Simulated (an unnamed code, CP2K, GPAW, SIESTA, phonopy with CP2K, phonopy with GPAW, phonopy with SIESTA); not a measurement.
# CdS (Hawleyite): phonons from several programs

How far do programs and bases agree on the phonons of CdS (Hawleyite)?

Method: DFT PBE, scalar-relativistic, plane waves, PAW (first level), in the unnamed code.

## 1. The starting structure

Symmetry: F-43m, No. 216, cubic system. The conventional cell has a = 5.833 Å, b = 5.833 Å, c = 5.833 Å, α = 90.00°, β = 90.00°, γ = 90.00°. Nearest to Cd lie 4 S at 2.53 Å. Nearest to S lie 4 Cd at 2.53 Å. Farther neighbours and most contacts between anions are not listed.

## 2. A first look

A cheap run with smearing and empty bands tells whether the crystal has a gap, which sets the smearing width and the k meshes later on.

input.yaml reads:

```yaml
crystal:
  lattice:
    - [-2.9165, 0.0, 2.9165]
    - [0.0, 2.9165, 2.9165]
    - [-2.9165, 2.9165, 0.0]
  atoms:
    - { symbol: Cd, position: [0.0, 0.0, 0.0] }
    - { symbol: S, position: [0.25, 0.25, 0.25] }
kpoints:
  mp_grid: { grid: [6, 6, 6] }
hamiltonian:
  xc: pbe
scf:
  occupations: { method: gaussian, width: 0.1 }
output:
  forces: true
  stress: true
  eigenvalues: true
```

Launch:

```
$ dft run input.yaml --threads 4 --pin off --max-ram 17408MiB --backend cpu --events-out ev --progress --plain --runs-dir out
```

Numbers of over 12 decimals in the logs are rounded to 6 here.

The log of the run:

```text
Engine: dft, aarch64-unknown-linux-gnu
Pseudopotentials: kind: paw
Pseudopotential: Cd, paw, valence charge 20, recommended cutoff 420 eV (normal), Cd.paw
Pseudopotential: S, paw, valence charge 6, recommended cutoff 420 eV (normal), S.paw
Functional definition: PBE
  parameter kappa = 0.804
  parameter beta = 0.066725
  exchange = pbe_x(kappa = kappa, mu = beta*pi^2/3)
  correlation = pbe_c(beta = beta)
Crystal: 2 atoms, lattice volume = 49.615 Å³
Basis set: ecut = 420 eV, 941 PW (Γ), exchange–correlation on 60×60×60 points (8 copies of the dense FFT grid, shifted against one another)
Bands: 17, of which v1, the nominal top of the filled ones, is band 13 counted from 1 (12 counted from 0)
Symmetry: 24 space group operations
Space group: F-43m (ITA 216), of the structure as read, at distance tolerance 3.7e-5 Å
k-points: 16 of 216 (time reversal used)
[...]
E_aug_tail   = 0.000016  (compensation charges beyond the density's cutoff)
  E_ewald      = -2704.981299
  E_smearing   = -0.000000  (= −TS)
  E_closure    = -0.000000  (closes the sum)
  Σ components = -9157.805673   (vs F -9157.805673, Δ=0.00e0)
--- Forces (eV/Å), atoms counted from 1 ---
  atom   1  Cd    -0.00000000    -0.00000000     0.00000000
  atom   2  S      0.00000000     0.00000000     0.00000000
  max |Σ_I F_I| component: 6.94e-17 eV/Å
--- Stress (GPa, compression-positive) ---
        2.855886      -0.000000       0.000000
       -0.000000       2.855886       0.000000
        0.000000       0.000000       2.855886
  P = ⅓ Tr σ = 2.8559 GPa (28.559 kbar)
--- Band table (eV; the first three rows and the last of 16) ---
  k-point 0: bands = [... 9 lower, -0.3308, 6.9122, 6.9122, 6.9122, 8.0566, 13.4366, 13.4366, 13.4366]
  k-point 1: bands = [... 9 lower, -0.3316, 5.4057, 6.7076, 6.7076, 9.2186, 13.0972, 13.7518, 13.7518]
  k-point 2: bands = [... 9 lower, -0.3142, 3.5117, 6.3348, 6.3348, 9.8883, 13.6226, 13.9797, 13.9797]
  k-point 15: bands = [... 9 lower, 0.2559, 3.0016, 4.7407, 4.8030, 11.6360, 12.0129, 15.0823, 15.2796]
[key lines of the parts left out:]
SCF converged after 6 iterations
Free energy (F): -9157.805673 eV
Fermi energy:    7.489160 eV
```

Elapsed: 1 s, on 4 threads of Arm Neoverse V1, shared host; peak memory 0.3 GiB; 1.9 s of CPU time.

Numbers from this step:

| Quantity | Value |
| --- | --- |
| pressure | 2.856 GPa |
| gap on the k-mesh | 1.144 eV |
| volume per atom | 24.81 Å³ |

A gap of 1.1 eV opens on this mesh, so the crystal is taken as an insulator; the start stands at 2.9 GPa.

## 3. Relaxation

Harmonic phonons need atoms free of forces, and the cell at zero pressure is wanted, so the reference level first brings cell and atoms to rest.

input.yaml, the sections that differ from step 2:

```yaml
kpoints:
  mp_grid: { grid: [8, 8, 8] }
scf:
  occupations: { method: gaussian, width: 0.02 }
output:
  forces: true
  stress: true
  eigenvalues: true
  write_density: true
  write_potential: true
  elf: true
  volumetric_format: npy
relax:
  adjacent_minimum: "off"
  f_tol: 0.005
  max_steps: 80
  cell: { stress_tol: 0.05 }
# crystal, hamiltonian: as in step 2
```

The log of the run:

```text
[...]
Crystal: 2 atoms, lattice volume = 49.615 Å³
Basis set: ecut = 420 eV, 941 PW (Γ), exchange–correlation on 60×60×60 points (8 copies of the dense FFT grid, shifted against one another)
Bands: 17, of which v1, the nominal top of the filled ones, is band 13 counted from 1 (12 counted from 0)
Symmetry: 24 space group operations
[...]
k-points: 29 of 512 (time reversal used)
[...]
SCF iter   1: F=—  HF=-9157.807107 eV  |F-HF|=—  |Δ(HF+E_count)|=         —  Δρ=5.90e-4  dr2=2.14e-4  ethr=1.77e-3  ⟨swp⟩=5.8  Hψ=2525  notcnv=0
[...]
SCF iter   6: F=-9157.807818 eV  HF=-9157.807818 eV  |F-HF|=2.59e-9  |Δ(HF+E_count)|=   5.67e-8  Δρ=2.88e-6  dr2=2.89e-9  ethr=1.27e-10  ⟨swp⟩=5.2  Hψ=2738  notcnv=0
SCF 1 converged in 6 iterations: F = -9157.807818 eV  dr2 = 2.89e-9
[...]
relax step   1: F+E_penalty+E_count = -9157.80781762 eV  Δ(F+E_penalty+E_count) = +0.000e0 eV  max|allowed force component| = 2.776e-17 eV/Å  Δτ_max = 0.0000 Å  P = +2.848 GPa  Ω = 49.615 Å³  (6 SCF iters, dr2 threshold 1.00e-7 eV, accepted)
[...]
relax step   2: F+E_penalty+E_count = -9157.82793438 eV  Δ(F+E_penalty+E_count) = -2.012e-2 eV  max|allowed force component| = 5.320e-17 eV/Å  Δτ_max = 0.0000 Å  P = +0.141 GPa  Ω = 51.912 Å³  energy of the carried Pulay correction = -5.115e-4 eV  (5 SCF iters, dr2 threshold 2.00e-7 eV, accepted)
[...]
relax step   4: F+E_penalty+E_count = -9157.82847030 eV  Δ(F+E_penalty+E_count) = -5.027e-4 eV  max|allowed force component| = 4.973e-17 eV/Å  Δτ_max = 0.0000 Å  P = +0.006 GPa  Ω = 52.038 Å³  stress off target by 6.30e-3 GPa  SCF on the basis re-selected at this cell (its energy is not comparable with the rows above)  (6 SCF iters)
basis re-selected at this cell: Δ(F+E_penalty+E_count) = -5.027e-4 eV, ΔP = -0.006 GPa vs the last step (what re-selecting the basis moved, of the pressure what is left beyond the Pulay correction that the steps carried, after the strain that the cell walked since its last selection, with what the two solves' SCF thresholds leave and, on support functions, any second-order correction that the steps lacked; it is no m [...]
SCF converged after 6 iterations
Free energy (F): -9157.828470 eV
[...]
Internal energy: -9157.828470 eV  (E = F + TS)
E sigma→0 (E₀):  -9157.828470 eV
Fermi energy:    6.775939 eV
[...]
--- Stress (GPa, compression-positive) ---
        0.006298       0.000000       0.000000
        0.000000       0.006298      -0.000000
        0.000000      -0.000000       0.006298
  P = ⅓ Tr σ = 0.0063 GPa (0.063 kbar)
--- Band table (eV; the first three rows and the last of 29) ---
  k-point 0: bands = [... 9 lower, -0.8898, 6.2549, 6.2549, 6.2549, 7.2966, 12.7865, 12.7865, 12.7865]
  k-point 1: bands = [... 9 lower, -0.8906, 5.2626, 6.1442, 6.1442, 8.1293, 12.5144, 12.9722, 12.9722]
  k-point 2: bands = [... 9 lower, -0.8858, 3.8771, 5.8940, 5.8940, 8.9297, 12.4743, 13.2632, 13.2632]
  k-point 28: bands = [... 9 lower, -0.3339, 2.5808, 4.1965, 4.2344, 11.4729, 11.6911, 13.3830, 14.2913]
--- Relaxed structure (3 steps of the walk, 3 accepted, 1 SCFs on fresh bases) ---
  F+E_penalty+E_count = -9157.82847030 eV   max|allowed force component| = 4.973e-17 eV/Å   (the final SCF, on the basis selected at the relaxed cell)
  cell:  # Å, volume = 52.0377 Å³
    - [-2.963211, 0, 2.963211]
    - [0, 2.963211, 2.963211]
    - [-2.963211, 2.963211, 0]
  atoms:
    - { symbol: Cd, position: [0, 0, 0] }
    - { symbol: S, position: [0.25, 0.25, 0.25] }
```

The job ended after 2.9 s (4 threads; peak memory 0.36 GiB; 10 s of CPU time).

The steps of the relaxation:

| step | energy less that of the first step (eV) | largest force component (eV/Å) | pressure (GPa) | volume (Å³) |
| --- | --- | --- | --- | --- |
| 1 | 0.0000 | 0.0000 | 2.85 | 49.62 |
| 2 | -0.0201 | 0.0000 | 0.14 | 51.91 |
| 3 | -0.0202 | 0.0000 | 0.01 | 52.04 |
| 4* | -0.0207 | 0.0000 | 0.01 | 52.04 |

Relaxation steps marked * repeat the geometry before them on a plane-wave basis chosen anew for their cell, so energy and pressure can jump there.

The run keeps the 24 symmetry operations that it works with, so distortions that break them were not tested.

| conventional cell, symmetrised | before | after | change |
| --- | --- | --- | --- |
| a (Å) | 5.833 | 5.926 | +1.6 % |
| b (Å) | 5.833 | 5.926 | +1.6 % |
| c (Å) | 5.833 | 5.926 | +1.6 % |
| volume (Å³/atom) | 24.81 | 26.02 | +4.9 % |

Final coordinates:

```xyz
2
Lattice="-2.9632 0.0000 2.9632 0.0000 2.9632 2.9632 -2.9632 2.9632 0.0000" Properties=species:S:1:pos:R:3 pbc="T T T"
Cd    0.0000    0.0000    0.0000
S    -1.4816    1.4816    1.4816
```

Worked out from the results:

```
pressure          : 0.006298 GPa
gap on the k-mesh : 1.042 eV
volume per atom   : 26.02 Å³
```

## 4. Tight relaxation

Linear response wants forces and stress near zero, so the relaxation is tightened. Mesh or smearing change with it, which can move the cell a little.

input.yaml reads:

```yaml
crystal:
  lattice:
    - [-2.9632113901, 0.0, 2.9632113901]
    - [0.0, 2.9632113901, 2.9632113901]
    - [-2.9632113901, 2.9632113901, 0.0]
  atoms:
    - { symbol: Cd, position: [0.0, 0.0, 0.0] }
    - { symbol: S, position: [0.25, 0.25, 0.25] }
kpoints:
  mp_grid: { grid: [8, 8, 8] }
hamiltonian:
  xc: pbe
scf:
  occupations: { method: fixed }
output:
  forces: true
  stress: true
  eigenvalues: true
relax:
  adjacent_minimum: "off"
  f_tol: 0.001
  max_steps: 60
  cell: { stress_tol: 0.01 }
```

The log of the run:

```text
[...]
Crystal: 2 atoms, lattice volume = 52.038 Å³
Basis set: ecut = 420 eV, 965 PW (Γ), exchange–correlation on 60×60×60 points (8 copies of the dense FFT grid, shifted against one another)
Bands: 17, of which v1, the nominal top of the filled ones, is band 13 counted from 1 (12 counted from 0)
Symmetry: 24 space group operations
[...]
k-points: 29 of 512 (time reversal used)
[...]
SCF iter   1: F=—  HF=-9157.827784 eV  |F-HF|=—  |Δ(HF+E_count)|=         —  Δρ=6.00e-4  dr2=3.08e-4  ethr=1.77e-3  ⟨swp⟩=4.9  Hψ=2112  notcnv=0  defer=55
[...]
SCF iter   6: F=-9157.828470 eV  HF=-9157.828470 eV  |F-HF|=1.48e-9  |Δ(HF+E_count)|=   5.88e-8  Δρ=2.12e-6  dr2=1.87e-9  ethr=6.24e-11  ⟨swp⟩=5.1  Hψ=2339  notcnv=0
SCF 1 converged in 6 iterations: F = -9157.828470 eV  dr2 = 1.87e-9
[...]
relax step   1: F+E_penalty+E_count = -9157.82847030 eV  Δ(F+E_penalty+E_count) = +0.000e0 eV  max|allowed force component| = 5.262e-17 eV/Å  Δτ_max = 0.0000 Å  P = +0.006 GPa  Ω = 52.038 Å³  (6 SCF iters, dr2 threshold 1.00e-7 eV, accepted)
[...]
eigensolver tolerance schedule: the retry pair's looser diagonalisation over-reported the residual by 18241.14 of it (diagonalisation noise at 1.93 of the residual, at the tolerance the schedule requests for it); recorded, not acted on — ethr = c·dr2/N_el stays at c = 1.0e-1
[...]
SCF 2 converged in 5 iterations: F = -9157.828470 eV  dr2 = 3.55e-13
relax step   2: F+E_penalty+E_count = -9157.82847030 eV  Δ(F+E_penalty+E_count) = -8.240e-10 eV  max|allowed force component| = 6.072e-17 eV/Å  Δτ_max = 0.0000 Å  P = +0.006 GPa  Ω = 52.038 Å³  stress off target by 6.30e-3 GPa  SCF on the basis re-selected at this cell (its energy is not comparable with the rows above)  (5 SCF iters)
[...]
SCF converged after 5 iterations
Free energy (F): -9157.828470 eV
[...]
Internal energy: -9157.828470 eV  (E = F + TS)
E sigma→0 (E₀):  -9157.828470 eV
Fermi energy:    6.254899 eV
[...]
--- Stress (GPa, compression-positive) ---
        0.006298      -0.000000       0.000000
       -0.000000       0.006298      -0.000000
        0.000000       0.000000       0.006298
  P = ⅓ Tr σ = 0.0063 GPa (0.063 kbar)
--- Band table (eV; the first three rows and the last of 29) ---
  k-point 0: bands = [... 9 lower, -0.8898, 6.2549, 6.2549, 6.2549, 7.2966, 12.7865, 12.7865, 12.7865]
  k-point 1: bands = [... 9 lower, -0.8906, 5.2626, 6.1442, 6.1442, 8.1293, 12.5144, 12.9722, 12.9722]
  k-point 2: bands = [... 9 lower, -0.8858, 3.8771, 5.8940, 5.8940, 8.9297, 12.4743, 13.2632, 13.2632]
  k-point 28: bands = [... 9 lower, -0.3339, 2.5808, 4.1965, 4.2344, 11.4729, 11.6911, 13.3830, 14.2913]
--- Relaxed structure (1 steps of the walk, 1 accepted, 1 SCFs on fresh bases) ---
[...]
cell:  # Å, volume = 52.0377 Å³
    - [-2.9632113901, 0.0, 2.9632113901]
    - [0.0, 2.9632113901, 2.9632113901]
    - [-2.9632113901, 2.9632113901, 0.0]
  atoms:
    - { symbol: Cd, position: [0.0, 0.0, 0.0] }
    - { symbol: S, position: [0.250000, 0.250000, 0.250000] }
```

It took 2.1 s on 4 threads; peak memory 0.35 GiB; 5.8 s of CPU time.

Little changed from the start: no atom moved by 0.005 Å and no cell edge by 0.1 %.

The pressure is down to 0.006 GPa, small enough for phonons.

(Continued in part 2 of 3.)

[Host names and launcher messages were left out of these logs when they were recorded.]

[Logs are printed without paths, hosts, clocks, repeated set-up lines and the standing remarks that a program may print on its own settings, such as how far it seeks lower states.]

[Hosts, paths, dates, database ids (printed as entryN), source tags and the programs' standing remarks are cut or masked in the printed files.]
